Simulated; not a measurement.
# The self-interstitial H_i (6-fold void) in MgH2 (Pbcn) at charge +1, part 2 of 2

Aim: the structure, spin and electronic states of H_i (6-fold void) in MgH2 (Pbcn) with charge +1. The model is a cell of 96 host atoms with 1 H put in.

Plane-wave PAW DFT, PBEsol; relaxation and single points of a defect supercell at fixed charge in a uniform background.

So far. Step 2 (Relaxation, PBEsol): Among the atoms that came to bonding distance: H55–H97 0.79 Å (from 1.96).

## (3) Single point on the relaxed structure

Level of this step: plane-wave PAW DFT, PBEsol; single point of a charged defect supercell on the structure relaxed with PBEsol.

The relaxed structure is kept and the sampling changed to a 2×2×2 shifted mesh. This run also reports how far each state near the gap is spread.

The sampling is now a 2×2×2 shifted mesh.

File qp1.point/input.yaml:

```yaml
crystal:
  checkpoint: "../qp1.relax.run"
  host: checkpoint
total_charge: 1
basis:
  ecutwfc: 420
  xc_grid: 2
hamiltonian:
  xc: pbesol
kpoints:
  mp_grid: { grid: [2, 2, 2], shift: [0.5, 0.5, 0.5] }
scf:
  occupations: { method: fermi_dirac, width: 0.01 }
  max_iter: 100
output:
  forces: true
  eigenvalues: true
  charged_corrections:
    epsilon: [4.23, 4.33, 4.34]
    static_epsilon: [11.82, 11.4, 11.83]
    defect_position: [0.0, 0.43716, 0.375]
  eigenstates: { localisation: true }
  populations: true
  band_densities: [{ bands: [v1, v1] }, { bands: [c1, c1] }]
  write_density: true
  write_potential: true
  volumetric_format: npy
  elf: true
checkpoint:
  read: "../qp1.relax.run"
  write: "../qp1.point.run"
  compress: false
  write_wavefunctions: false
  write_every: 100000
```

The run is started by

```console
$ dft run input.yaml --threads 4 --pin off --max-ram 7536MiB --backend cpu --events-out ev --progress --plain --runs-dir out
```

Numbers of over 12 decimals in the logs are rounded to 6 here.

Output:

```text
[...]
crystal.checkpoint: the structure is that of <dir>, a `relax` run, at its step 17: its result, under pbesol at a charge of 1 e; 97 atoms read, 0 with a starting moment; crystal.structure_sha256 for this input is
[...]
Crystal: 97 atoms, lattice volume = 945.341 Å³
Basis set: ecut = 420 eV, 18469 PW (Γ), exchange–correlation on 120×150×144 points (8 copies of the dense FFT grid, shifted against one another)
Bands: 289, of which v1, the nominal top of the filled ones, is band 192 counted from 1 (191 counted from 0)
Symmetry: 1 space group operations
[...]
k-points: 4 of 8 (time reversal used)
[...]
iter 1 solved again at ethr=2.62e-8 eV; its pass at ethr=3.10e-3 eV (dr2=1.01e-4 eV) is discarded
[...]
SCF iter   4: F=-62223.931136 eV  HF=-62223.931136 eV  |F-HF|=1.94e-9  |Δ(HF+E_count)|=   1.93e-7  Δρ=9.37e-7  dr2=5.66e-9  ethr=2.60e-11  ⟨swp⟩=15.2  Hψ=7986  notcnv=0
SCF 1 converged in 4 iterations: F = -62223.931136 eV  dr2 = 5.66e-9
[...]
SCF converged after 4 iterations
Free energy (F): -62223.931136 eV
[...]
Internal energy: -62223.931136 eV  (E = F + TS)
E sigma→0 (E₀):  -62223.931136 eV
Fermi energy:    4.113944 eV
[...]
--- Forces (eV/Å), atoms counted from 1 ---
  atom   1  Mg     0.00329273    -0.00124402     0.00074123
  atom   2  Mg     0.00142352    -0.00111521    -0.00013722
  [... 3 atoms left out ...]
  atom   6  H     -0.00147816     0.00046919    -0.00451991
  [... 13 atoms left out ...]
  atom  20  H      0.00162109     0.00058648    -0.00239024
  [... 7 atoms left out ...]
  atom  28  Mg    -0.00003248     0.00136077     0.00042403
  [... 7 atoms left out ...]
  atom  36  H      0.00148985    -0.00170373    -0.00016822
  [... 12 atoms left out ...]
  atom  49  Mg     0.00137560    -0.00004370    -0.00025112
  [... 3 atoms left out ...]
  atom  53  H     -0.00254884     0.00136934     0.00009499
  [... 1 atom left out ...]
  atom  55  H     -0.00448495    -0.00101014    -0.00092150
  [... 25 atoms left out ...]
  atom  81  H     -0.00072516    -0.00201772    -0.00053822
  [... 15 atoms left out ...]
  atom  97  H     -0.00089780    -0.00138646    -0.00281283
  max |Σ_I F_I| component: 4.61e-6 eV/Å
[...]
F Makov-Payne    = n/a  (the rows are of the electrons' constant alone; dft place-levels tells what screens the charge)
[...]
--- Band table (eV) ---
[...]
[... further k-points left out ...]
--- Löwdin populations: 97 sites ---
  site symbol       q [e]
     0     Mg      8.5697
     1     Mg      8.5663
  [... 3 atoms left out ...]
     5      H      1.6598
  [... 13 atoms left out ...]
    19      H      1.6582
  [... 7 atoms left out ...]
    27     Mg      8.5687
  [... 7 atoms left out ...]
    35      H      1.6675
  [... 12 atoms left out ...]
    48     Mg      8.5703
  [... 3 atoms left out ...]
    52      H      1.6638
  [... 1 atom left out ...]
    54      H      1.0000
  [... 25 atoms left out ...]
    80      H      1.6648
  [... 15 atoms left out ...]
    96      H      1.0402
  spilling = 0.007246 (of n_electrons = 384.000000)
--- Band densities, each state counted as filled ---
  window                                       electrons  max residual (eV)  cut levels
  bands: [v1, v1]                               2.000000             1.5e-9           0
  bands: [c1, c1]                               2.000000             1.6e-4           0
```

It took 84 s on 4 threads of Arm Neoverse V1, shared host; peak memory 4.7 GiB; 5.3 min of CPU time.

Reading the cycles: dr2 is the Hartree energy of the density residual (eV), the measure of convergence; HF is the Harris–Foulkes estimate of the energy, which meets the free energy F at convergence.

Under PBEsol at a 2×2×2 shifted mesh the largest force component on this structure is 0.00 eV/Å.

States next to the filling edge at the first k-point, on the run's own zero (eigenstates.tsv). The participation number counts the atoms that a state is spread over, of 97; bands count from 0.

```tsv
spin	band	energy (eV)	occupation	participation	largest share on	share
both	186	1.876	2.00	49.2	H60	0.05
both	187	1.953	2.00	52.8	H77	0.04
both	188	1.992	2.00	56.0	H44	0.04
both	189	2.032	2.00	49.9	H35	0.06
both	190	2.086	2.00	53.4	H77	0.04
both	191	2.120	2.00	58.9	H58	0.03
both	192	6.096	0.00	86.1	H55	0.03
both	193	6.263	0.00	79.5	H55	0.04
both	194	6.412	0.00	63.8	H55	0.05
both	195	6.489	0.00	81.8	H55	0.03
both	196	6.677	0.00	83.5	H97	0.02
```

Under PBEsol at the first k-point of a 2×2×2 shifted mesh, the highest filled state is spread over 59 of 97 atoms, and the lowest empty one, 3.98 eV above it, is spread over 86 of 97 atoms.

Valence electrons by atom (Löwdin), nearest atoms first, with the excess over far atoms of the same element, which can also hold differences between inequivalent host sites (the log counts sites from 0):

```tsv
atom	distance from the centre (Å)	electrons	excess
H97	1.56	1.040	-0.627
H6	1.83	1.660	-0.007
H36	1.91	1.667	0.000
H81	1.92	1.665	-0.002
H20	1.98	1.658	-0.009
H53	2.04	1.664	-0.003
Mg1	2.26	8.570	0.001
H55	2.33	1.000	-0.667
```

Smooth density of the highest filled band in the ac plane at fractional y = 0.437, through the centre, with atoms of Mg and H within 0.45 Å of it.

Ten steps, logarithmic in the rise over the least value, from '_' (0.01 × 1e-2 Å⁻³) to '@' (3.40 × 1e-2 Å⁻³), each cell a mean:
```
..--++****++::____........--==******==..__........
__..------::..........____..::--==--::..........__
____..::....::..__....______....::..::::......____
____............::::..________......::....::....__
____......__..--======::..____......__::--====::..
..__....____--++####**==::____....__..--++****++--
..__________--**%%@@##++--__________..==##@@%%**==
..__....__..--++##%%##++--..__....__..==**%%%%**==
..::------..::--++++++--::..::----::::--==++++==--
..--++**++--....::--::....::==++**==::..::----::..
::==**%%##==::__________..--++##%%**--..__________
..==**##**==::____..______--++####**--..__________
..::==++++--..........____::--++++==--........____
__..::----::......::..______::------..__......____
__....::....::........______..::..::::__......____
__..::::........::::..______........::..::::::..__
__..::::::....--====--::____..::..__..--======::..
..........__::==****++--..__......__::==**##**==::
..__________::++##%%##==::__________::==##@@%%**--
......::....::==**##**==::..........::==**%%##++--
..--==++==--::--==++==--..::--====--::--==++++==::
::++**####++--::::::::..::==++####**==::::::::....
--++%%@@@@**==..________::==##@@@@%%++::________..
--++##%%%%**--..________::==**%%@@##++::________..
```
Columns run along a (9.0 Å), rows up along c (9.8 Å). Atoms in or near the plane, at fractional coordinates: Mg at (0.25, 0.37), H at (0.36, 0.21), H at (0.14, 0.04), Mg at (0.26, 0.88), H at (0.36, 0.71), H at (0.13, 0.54), Mg at (0.72, 0.36), H at (0.86, 0.21), H at (0.64, 0.04), Mg at (0.75, 0.87), H at (0.86, 0.71), H at (0.63, 0.54).

Smooth density of the lowest empty band in the ac plane at fractional y = 0.437, through the centre, with atoms of Mg and H within 0.45 Å of it.

Values in units of 1e-2 Å⁻³, 13 rows by 16 columns, each cell a mean:
```
0.1 0.2 0.3 0.2 0.1 0.1 0.0 0.1 0.1 0.3 0.4 0.3 0.2 0.1 0.1 0.0
0.1 0.1 0.2 0.1 0.2 0.2 0.2 0.1 0.1 0.2 0.3 0.2 0.2 0.3 0.3 0.1
0.1 0.1 0.2 0.2 0.3 0.3 0.2 0.1 0.0 0.0 0.1 0.1 0.3 0.5 0.5 0.2
0.3 0.4 0.5 0.4 0.3 0.1 0.1 0.2 0.3 0.4 0.4 0.3 0.2 0.2 0.2 0.2
0.4 0.6 0.6 0.4 0.2 0.2 0.4 0.5 0.6 0.7 0.6 0.4 0.2 0.2 0.3 0.3
0.2 0.2 0.2 0.1 0.1 0.2 0.3 0.3 0.3 0.3 0.2 0.2 0.2 0.3 0.3 0.3
0.1 0.2 0.3 0.2 0.2 0.1 0.1 0.1 0.1 0.2 0.3 0.3 0.2 0.1 0.1 0.1
0.3 0.3 0.4 0.2 0.2 0.2 0.2 0.1 0.2 0.5 0.5 0.4 0.4 0.7 0.7 0.5
0.3 0.1 0.1 0.1 0.2 0.4 0.4 0.2 0.2 0.2 0.2 0.3 0.4 1.0 1.0 0.6
0.1 0.1 0.2 0.2 0.3 0.3 0.2 0.1 0.1 0.1 0.1 0.1 0.2 0.4 0.4 0.2
0.3 0.4 0.3 0.2 0.1 0.1 0.2 0.3 0.3 0.3 0.3 0.3 0.2 0.3 0.3 0.3
0.4 0.3 0.2 0.1 0.2 0.4 0.5 0.5 0.4 0.3 0.2 0.2 0.4 0.6 0.7 0.6
0.2 0.1 0.2 0.2 0.3 0.3 0.3 0.3 0.2 0.2 0.2 0.2 0.3 0.5 0.5 0.3
```
Columns run along a (9.0 Å), rows up along c (9.8 Å). Atoms in or near the plane, at fractional coordinates: Mg at (0.25, 0.37), H at (0.36, 0.21), H at (0.14, 0.04), Mg at (0.26, 0.88), H at (0.36, 0.71), H at (0.13, 0.54), Mg at (0.72, 0.36), H at (0.86, 0.21), H at (0.64, 0.04), Mg at (0.75, 0.87), H at (0.86, 0.71), H at (0.63, 0.54).

ELF in the ac plane at fractional y = 0.437, through the centre, with atoms of Mg and H within 0.45 Å of it. It is the smooth field of the valence electrons, not physical close to the nuclei.

Ten even steps from '0' (0.22 × 1e-1) to '9' (9.99 × 1e-1), each cell a mean:
```
0489610001100279851001100
0022023300000023112210100
0000033320000000023330000
0000023310100000023320000
0011001126630001001114641
0011102699972001100279995
0000014999983000001799996
0001103899972001001699994
0146521489830025531279972
1599962123200279984124420
4999994000001599997100000
3999983000001599997100000
1589620001100379742001000
0132022200000022112100000
0000033310000000233300000
0000033310100000232300100
0011001126620000022126741
0001101599972001000389983
0000014999983000002899995
0011103899972001001699983
0157621489830026631279851
1599972123200279984112210
3899994100001599997200000
2899983000001599997100000
```
Columns run along a (9.0 Å), rows up along c (9.8 Å). Atoms in or near the plane, at fractional coordinates: Mg at (0.25, 0.37), H at (0.36, 0.21), H at (0.14, 0.04), Mg at (0.26, 0.88), H at (0.36, 0.71), H at (0.13, 0.54), Mg at (0.72, 0.36), H at (0.86, 0.21), H at (0.64, 0.04), Mg at (0.75, 0.87), H at (0.86, 0.71), H at (0.63, 0.54).

## (4) Outcome

* charge: +1
* total moment: none, the run has no spin polarisation
* energy gained in the first finished relaxation of this state as set up: 2.94 eV, from the start as set up
* largest displacement from the places given at the start: 1.55 Å
* neighbours of H97: H 0.79, Mg 2.17, H 2.23, Mg 2.32, Mg 2.35, H 2.42 Å
* highest filled state at the first k-point: spread over 59 of 97 atoms
* lowest empty state at the first k-point: 3.98 eV above it, spread over 86 of 97 atoms

**Reading.** At charge +1 the cell relaxes by 2.94 eV from its start (a figure that depends in part on that start) in its first finished relaxation; after the last one (PBEsol) atoms stand up to 1.55 Å from the places given at the start; at the first k-point the highest filled state is spread over 59 of 97 atoms and the lowest empty one lies 3.98 eV above it. The energy fell by 2.940 eV from the randomly displaced start; against the sites as typed, H97 ends farthest off, by 1.55 Å, once the mean shift is taken out. H97 ends 1.56 Å from where it was put, so the defect's name tells the start alone. What this leaves open: the images are only 9.0 Å apart; PBEsol makes the gap too small and tends to spread out bound carriers.

[Logs are printed without paths, hosts, clocks, repeated set-up lines and the standing remarks that a program may print on its own settings, such as how far it seeks lower states.]

[Hosts, paths, dates, database ids (printed as entryN), source tags and the programs' standing remarks are cut or masked in the printed files.]

[A defect's name tells the site on which it was built; relaxed atoms can leave that site.]

[For some hosts the program warned that the k-mesh of the response run may be too coarse for force constants and the static dielectric constant; such warnings are not shown here.]
